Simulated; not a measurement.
# Optical spectrum of Bi2Te3 (Tellurobismuthite), level by level

Aim: to see which settings the spectrum of Bi2Te3 (Tellurobismuthite) depends on, and what each costs.

Main program and level: unnamed code; DFT, PBE, plane-wave PAW, default files, scalar-relativistic, independent-particle optical response without local fields.

## Step 1: The structure

The structure is trigonal, space group R-3m (No. 166). Conventional cell: a = 4.386 Å, b = 4.386 Å, c = 30.497 Å, α = 90.00°, β = 90.00°, γ = 120.00°. Nearest to Bi lie 6 Te at 3.07 to 3.25 Å. Nearest to Te lie 3 Bi at 3.07 Å. Nearest to Te lie 6 Bi at 3.25 Å. Farther neighbours and most contacts between anions are not listed.

## Step 2: Spectrum

The spectrum is a sum over vertical transitions between filled and empty bands at the fixed density, so many empty bands are needed.

input.yaml reads:

```yaml
crystal:
  lattice:
    - [2.193, 1.2661291403, 10.1656666667]
    - [-2.193, 1.2661291403, 10.1656666667]
    - [0.0, -2.5322582807, 10.1656666667]
  atoms:
    - { symbol: Bi, position: [0.6, 0.6, 0.6] }
    - { symbol: Bi, position: [0.4, 0.4, 0.4] }
    - { symbol: Te, position: [0.7905, 0.7905, 0.7905] }
    - { symbol: Te, position: [0.2095, 0.2095, 0.2095] }
    - { symbol: Te, position: [0.0, 0.0, 0.0] }
kpoints:
  mp_grid: { grid: [6, 6, 6] }
scf:
  occupations: { method: gaussian, width: 0.02 }
hamiltonian:
  xc: pbe
  pseudopotentials: { kind: paw }
output:
  optics:
    e_range: [0, 20]
    de: 0.05
    sigma: 0.15
    nscf_kmesh: { grid: [6, 6, 6] }
    bands: { spectra_wanted_up_to: 20 }
```

Command:

```bash
$ dft run input.yaml --threads 4 --pin off --max-ram 8192MiB --backend cpu --events-out ev --progress --plain --runs-dir out
```

Numbers of over 12 decimals in the logs are rounded to 6 here.

What it wrote:

```text
[...]
Crystal: 5 atoms, lattice volume = 169.357 Å³
Basis set: ecut = 420 eV, 3345 PW (Γ), FFT grids on a1−a3, a2−a3, a3
Bands: 47, of which v1, the nominal top of the filled ones, is band 39 counted from 1 (38 counted from 0)
[...]
Space group: R-3m (ITA 166), of the structure as read, at distance tolerance 5.5e-5 Å
k-points: 32 of 216
[...]
preconditioner: auto → Resta (q_TF=auto, 2.398 Å⁻¹)  ε∞=4.2  [insulator: Δε(μ)=0.295 eV  Ē_g=8.425 eV  σ=0.020 eV  W_gap=1.00  n_scr=42 (ndim 8)  ℏωp=15.1 eV  f_vac=0.015  D(μ)=0.00/eV (n_scr^D=0)  ε∞_Penn≈4.2]
[...]
SCF 1 converged in 10 iterations: F = -45734.108693 eV  dr2 = 5.82e-12
[...]
SCF converged after 10 iterations
Free energy (F): -45734.108693 eV
[...]
Fermi energy:    9.463599 eV
[...]
(head of the table of spectra)
# eps_inf(xx yy zz) = 43.293522 43.293522 41.149206
# eps_inf_bands = all
# eps_inf_summed_bands(xx yy zz) = 43.229604 43.229604 41.085797
# eps_inf_completed(xx yy zz) = 43.293522 43.293522 41.149206
# k_sum = mesh_cells
# eps2_relative_error = 0.0041
# eps_inf_relative_error = 0.0037
# f_sum_n_eff(xx yy zz) = 60.697793 60.697793 60.763088 of n_electrons = 78.000000
# f_sum_n_eff_momentum_only(xx yy zz) = 31.192253 31.192253 31.268643
# n_bands = 120
# n_bands_set_by = photon_energy
# valid_up_to_ev = 27.518368
# evaluated_top_ev = 66.250000
# all_electron_strengths = true
# band_completion = completed
# lanczos_steps = 7
# wanted_up_to_ev = 20.000000
# change_inside_cells = 0.0014 (estimated)
```

The job ended after 3.2 min (4 threads of Intel Xeon Platinum 8559C (Emerald Rapids), shared host; peak memory 2.4 GiB).

Read-outs, printed or worked out from the files:

```
electronic dielectric constant ε∞, mean over x, y and z (by symmetry where fewer were run)                                                          : 42.58
absorption onset, first axis (α over 10⁴ cm⁻¹, or the direct gap if that lies higher)                                                               : 0.5674 eV
main peak of Im epsilon, first axis                                                                                                                 : 1.595 eV
centre of weight of the strongest loss peak in the window                                                                                           : 16.15 eV
photocurrent from vertical transitions in a film 500 nm thick on a perfect mirror (two passes), AM1.5G, no front reflection, all carriers collected : 64.65 mA/cm²
least direct gap on the mesh                                                                                                                        : 0.2919 eV
bands summed                                                                                                                                        : 120
spectra valid up to                                                                                                                                 : 27.52 eV
program's estimate of the k-sum error in Im epsilon                                                                                                 : 0.41 %
electrons in the f-sum                                                                                                                              : 60.70
```

Im ε against photon energy; read off at these points:

```
photon energy (eV)  E ∥ x or y  E ∥ z
              0.00           0      0
              0.50        1.33   1.18
              1.00        23.5   13.9
              1.50        96.0   68.7
              1.60         101   88.3
              1.80        80.1    112
              2.00        49.8   79.7
              2.50        17.5   23.5
              3.00        8.32   10.2
              3.50        4.66   5.24
              4.00        2.90   2.86
              4.50        2.55   1.78
              5.00        2.27   1.22
              5.50        2.36  0.975
              6.00        3.22   1.85
              6.50        7.84   4.65
              7.00        5.35   5.99
              7.50        4.44   5.40
              8.00        2.95   3.21
              8.50        2.27   2.35
              9.00        1.79   1.83
              9.50        1.45   1.40
             10.00         1.3   1.17
             10.50        1.24   1.11
             11.00        1.04  0.993
             11.50       0.902  0.869
             12.00       0.766  0.784
             12.50       0.781  0.733
             13.00       0.755  0.716
             13.50       0.770  0.739
             14.00       0.615  0.568
             14.50       0.627  0.609
             15.00       0.631  0.566
             15.50       0.404  0.398
             16.00       0.237  0.237
             16.50       0.220  0.229
             17.00       0.253  0.233
             17.50       0.234  0.210
             18.00       0.198  0.181
             18.50       0.174  0.165
             19.00       0.164  0.145
             19.50       0.150  0.130
             20.00       0.135  0.117
```

The Im ε (E ∥ x or y) has its highest peak at 1.6 eV. 

## Step 3: Functional LDA

Another local or semilocal functional on the same cell shows how much of the result is the choice of functional.

This step: DFT, LDA, plane-wave PAW, default files, scalar-relativistic, independent-particle optical response without local fields.

input.yaml: that of step 2 with these lines changed.

```diff
@@ -16,3 +16,3 @@
 hamiltonian:
-  xc: pbe
+  xc: lda
   pseudopotentials: { kind: paw }
```

What it wrote:

```text
[...]
Crystal: 5 atoms, lattice volume = 169.357 Å³
Basis set: ecut = 420 eV, 3345 PW (Γ), FFT grids on a1−a3, a2−a3, a3
Bands: 47, of which v1, the nominal top of the filled ones, is band 39 counted from 1 (38 counted from 0)
[...]
k-points: 32 of 216
[...]
SCF 1 converged in 11 iterations: F = -44654.359523 eV  dr2 = 8.14e-13
[...]
SCF converged after 11 iterations
Free energy (F): -44654.359523 eV
[...]
Fermi energy:    9.078695 eV
[...]
(head of the table of spectra)
# eps_inf(xx yy zz) = 47.574079 47.574079 45.075881
# eps_inf_bands = all
# eps_inf_summed_bands(xx yy zz) = 47.510035 47.510035 45.012381
# eps_inf_completed(xx yy zz) = 47.574079 47.574079 45.075881
# k_sum = mesh_cells
# eps2_relative_error = 0.0040
# eps_inf_relative_error = 0.0037
# f_sum_n_eff(xx yy zz) = 60.911812 60.911812 60.986524 of n_electrons = 78.000000
# f_sum_n_eff_momentum_only(xx yy zz) = 31.210613 31.210613 31.292040
# n_bands = 120
# n_bands_set_by = photon_energy
# valid_up_to_ev = 27.462856
# evaluated_top_ev = 66.100000
# all_electron_strengths = true
# band_completion = completed
# lanczos_steps = 7
# wanted_up_to_ev = 20.000000
# change_inside_cells = 0.0013 (estimated)
```

Wall time 3.3 min (4 threads); peak memory 2.4 GiB.

Read-outs, printed or worked out from the files:

- electronic dielectric constant ε∞, mean over x, y and z (by symmetry where fewer were run): 46.74
- absorption onset, first axis (α over 10⁴ cm⁻¹, or the direct gap if that lies higher): 0.5115 eV
- main peak of Im epsilon, first axis: 1.516 eV
- photocurrent from vertical transitions in a film 500 nm thick on a perfect mirror (two passes), AM1.5G, no front reflection, all carriers collected: 65.89 mA/cm²
- least direct gap on the mesh: 0.2104 eV
- spectra valid up to: 27.46 eV
- program's estimate of the k-sum error in Im epsilon: 0.4 %
- electrons in the f-sum: 60.91

The runs together, line E ∥ x or y. Im ε, E ∥ x or y against photon energy; read off at these points:

```
photon energy (eV)  base run  functional LDA
              0.00         0               0
              0.50      1.33            2.63
              1.00      23.5            31.5
              1.50      96.0             105
              1.60       101             102
              2.00      49.8            43.5
              2.50      17.5            15.7
              3.00      8.32            7.53
              3.50      4.66            4.34
              4.00      2.90            2.70
              4.50      2.55            2.47
              5.00      2.27            2.14
              5.50      2.36            2.30
              6.00      3.22            3.22
              6.50      7.84            8.02
              7.00      5.35            5.32
              7.50      4.44            4.35
              8.00      2.95            2.92
              8.50      2.27            2.24
              9.00      1.79            1.76
              9.50      1.45            1.43
             10.00       1.3            1.28
             10.50      1.24            1.21
             11.00      1.04            1.04
             11.50     0.902           0.903
             12.00     0.766           0.770
             12.50     0.781           0.781
             13.00     0.755           0.760
             13.50     0.770           0.780
             14.00     0.615           0.632
             14.50     0.627           0.637
             15.00     0.631           0.642
             15.50     0.404           0.424
             16.00     0.237           0.238
             16.50     0.220           0.219
             17.00     0.253           0.254
             17.50     0.234           0.239
             18.00     0.198           0.202
             18.50     0.174           0.178
             19.00     0.164           0.167
             19.50     0.150           0.154
             20.00     0.135           0.138
```

ε∞ goes from 42.6 to 46.7, the least direct gap goes from 0.292 to 0.210 eV, the onset goes from 0.567 to 0.511 eV and the main peak goes from 1.59 to 1.52 eV, at about the same cost.

## Step 4: Functional r2SCAN

Against step 2, at the same geometry, the functional and the cutoff change.

One rung up from the GGA: a meta-GGA.

This step: DFT, r2SCAN, plane-wave PAW, default files, scalar-relativistic, independent-particle optical response without local fields.

input.yaml: that of step 3 with these lines changed.

```diff
@@ -16,3 +16,3 @@
 hamiltonian:
-  xc: lda
+  xc: r2scan
   pseudopotentials: { kind: paw }
```

Total energies of two functionals don't compare. The cutoff isn't typed and follows the default for these files.

What it wrote:

```text
[...]
Crystal: 5 atoms, lattice volume = 169.357 Å³
Basis set: ecut = 500 eV, 4261 PW (Γ), FFT grids on a1−a3, a2−a3, a3, exchange–correlation on 128×128×320 points (64 copies of the dense FFT grid, shifted against one another)
Bands: 47, of which v1, the nominal top of the filled ones, is band 39 counted from 1 (38 counted from 0)
[...]
k-points: 32 of 216
[...]
SCF 1 converged in 11 iterations: F = -45807.851037 eV  dr2 = 2.04e-12
[...]
SCF converged after 11 iterations
Free energy (F): -45807.851037 eV
[...]
Fermi energy:    9.486090 eV
[...]
(head of the table of spectra)
# eps_inf(xx yy zz) = 34.782225 34.782225 32.928052
# eps_inf_bands = all
# eps_inf_summed_bands(xx yy zz) = 34.722109 34.722109 32.868436
# eps_inf_completed(xx yy zz) = 34.782225 34.782225 32.928052
# k_sum = mesh_cells
# eps2_relative_error = 0.0046
# eps_inf_relative_error = 0.0037
# f_sum_n_eff(xx yy zz) = 63.842066 63.842066 63.919793 of n_electrons = 78.000000
# f_sum_n_eff_momentum_only(xx yy zz) = 29.793098 29.793098 29.865199
# n_bands = 120
# n_bands_set_by = photon_energy
# valid_up_to_ev = 28.922815
# evaluated_top_ev = 68.500000
# all_electron_strengths = true
# band_completion = completed
# lanczos_steps = 8
# wanted_up_to_ev = 20.000000
# change_inside_cells = 0.0013 (estimated)
```

It took 3.8 min on 4 threads; peak memory 3 GiB.

Numbers from this step:

| Item | Value |
| --- | --- |
| electronic dielectric constant ε∞, mean over x, y and z (by symmetry where fewer were run) | 34.16 |
| absorption onset, first axis (α over 10⁴ cm⁻¹, or the direct gap if that lies higher) | 0.6920 eV |
| main peak of Im epsilon, first axis | 1.837 eV |
| centre of weight of the strongest loss peak in the window | 16.83 eV |
| photocurrent from vertical transitions in a film 500 nm thick on a perfect mirror (two passes), AM1.5G, no front reflection, all carriers collected | 60.76 mA/cm² |
| least direct gap on the mesh | 0.5195 eV |
| spectra valid up to | 28.92 eV |
| program's estimate of the k-sum error in Im epsilon | 0.46 % |
| electrons in the f-sum | 63.84 |

The runs together, line E ∥ x or y. Im ε, E ∥ x or y against photon energy; read off at these points:

```
photon energy (eV)  base run  functional r2SCAN
              0.00         0                  0
              0.50      1.33              0.115
              1.00      23.5               12.2
              1.50      96.0               49.4
              1.60       101               64.0
              1.85      71.7               84.6
              2.00      49.8               73.6
              2.50      17.5               26.5
              3.00      8.32               11.5
              3.50      4.66               6.13
              4.00      2.90               3.56
              4.50      2.55               2.49
              5.00      2.27               2.44
              5.50      2.36               2.08
              6.00      3.22               2.35
              6.50      7.84               3.19
              7.00      5.35               6.79
              7.50      4.44               5.06
              8.00      2.95               4.20
              8.50      2.27               2.93
              9.00      1.79               2.28
              9.50      1.45               1.84
             10.00       1.3               1.49
             10.50      1.24               1.34
             11.00      1.04               1.28
             11.50     0.902               1.05
             12.00     0.766              0.915
             12.50     0.781              0.783
             13.00     0.755              0.781
             13.50     0.770              0.749
             14.00     0.615              0.771
             14.50     0.627              0.646
             15.00     0.631              0.645
             15.50     0.404              0.612
             16.00     0.237              0.546
             16.50     0.220              0.265
             17.00     0.253              0.230
             17.50     0.234              0.227
             18.00     0.198              0.238
             18.50     0.174              0.216
             19.00     0.164              0.187
             19.50     0.150              0.164
             20.00     0.135              0.157
```

ε∞ goes from 42.6 to 34.2, the least direct gap goes from 0.292 to 0.519 eV, the onset goes from 0.567 to 0.692 eV and the main peak goes from 1.59 to 1.84 eV, at about the same cost.

(Continued in part 2 of 2.)

[Logs are printed without paths, hosts, clocks, repeated set-up lines and the standing remarks that a program may print on its own settings, such as how far it seeks lower states.]

[Hosts, paths, dates, database ids (printed as entryN), source tags and the programs' standing remarks are cut or masked in the printed files.]
